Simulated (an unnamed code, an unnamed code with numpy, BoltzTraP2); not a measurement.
# Cs2Se: Seebeck coefficient, 900 K against p-type doping, fitted and tested on a withheld row

System: Cs2Se, 2 Cs and 1 Se in the cell, space group P-3m1. Cell as run: a = 5.347, b = 5.347, c = 5.231 Å, angles 90.0, 90.0, 120.0°, 3 atoms. From the study “Carriers in Cs2Se”.

Method: DFT LDA, scalar-relativistic, plane waves, PAW (unnamed code). Settings shared by all rows: cutoff 420 eV. Semilocal functionals usually give gaps that are too small, and light masses that are too light along with them. Spin–orbit coupling is left out, which can shift and split bands of the heavier elements. If the crystal is layered, the relaxed spacing and all that follows from it lack the dispersion forces that bind the layers.

Boltzmann transport in rigid bands with a constant relaxation time, without phonon drag. Mean of the diagonal.

Results; the value marked ? is withheld:

```csv
p-type doping (cm⁻³),"Seebeck coefficient, 900 K (μV/K)"
1.000e17,957.0
1.000e18,802.0
3.000e18,707.7
1.000e19,?
3.000e19,509.5
1.000e20,406.2
3.000e20,312.9
1.000e21,214.0
```

What Seebeck coefficient, 900 K should the row at p-type doping = 1.000e19 cm⁻³ hold? Fit a suitable law to the other rows.

**Law.** For a non-degenerate semiconductor the Seebeck coefficient moves by (k/e) ln 10 = 198 μV/K for each decade of carriers, a straight line in log10 n. Only rows with |S| over 200 μV/K (a picked bound, near the onset of degeneracy) and past any maximum of |S| are used. In symbols, S = c0 + c1 log10 n, with Seebeck coefficient, 900 K in μV/K.

**Fit.** Least squares on 7 rows: the means are 19.2044 for log10 n and 558.471 for the value; the sums about the means are Sxx = 12.39 and Sxy = -2345.91. So c1 = Sxy/Sxx = -189.339 and c0 = 558.471 − c1 × 19.2044 = 4194.61.

```csv
p-type doping (cm⁻³),log10 n,computed,fit,computed − fit
1.000e17,17,957.0,975.85,-18.85
1.000e18,18,802.0,786.51,15.49
3.000e18,18.477,707.7,696.19,11.51
3.000e19,19.477,509.5,506.85,2.65
1.000e20,20,406.2,407.83,-1.63
3.000e20,20.477,312.9,317.52,-4.62
1.000e21,21,214.0,218.49,-4.49
```

The slope is -189 μV/K a decade, 95 % of the non-degenerate 198.

**Prediction.** At p-type doping = 1.000e19 cm⁻³, log10 n = 19, so the law predicts 597.17 μV/K. The computed value is 604.1 μV/K, 6.93 above the prediction (1.2 % of it). The row lies between fitted rows, so this is an interpolation. The miss is smaller than the rms residual of the fit, 10.55.

Measured cost of this study's runs, whether or not they are used above (unnamed code, LDA, Cs2Se, 3 atoms, cutoff 420 eV), all on 2 threads of Arm Neoverse V1, shared host:

| run | k-mesh | dense mesh | runs | wall time |
| --- | --- | --- | --- | --- |
| SCF | 6×6×4 | – | 1 | 3 s |
| cell relaxation | 6×6×4 | – | 1 | 29 s |
| cell relaxation | 6×6×6 | – | 2 | 6.6 to 7.1 s each |
| SCF, dense-mesh levels and bands, from a saved state | 6×6×6 | 12×12×12 | 1 | 15 s |
| SCF and states at listed k-points, from a saved state | 6×6×6 | – | 1 | 14 s |

[Launcher and loader lines and one remark on files are left out of these logs.]

[Logs are printed without paths, hosts, clocks, repeated set-up lines and the standing remarks that a program may print on its own settings, such as how far it seeks lower states.]

[Hosts, paths, dates, database ids (printed as entryN), source tags and the programs' standing remarks are cut or masked in the printed files.]
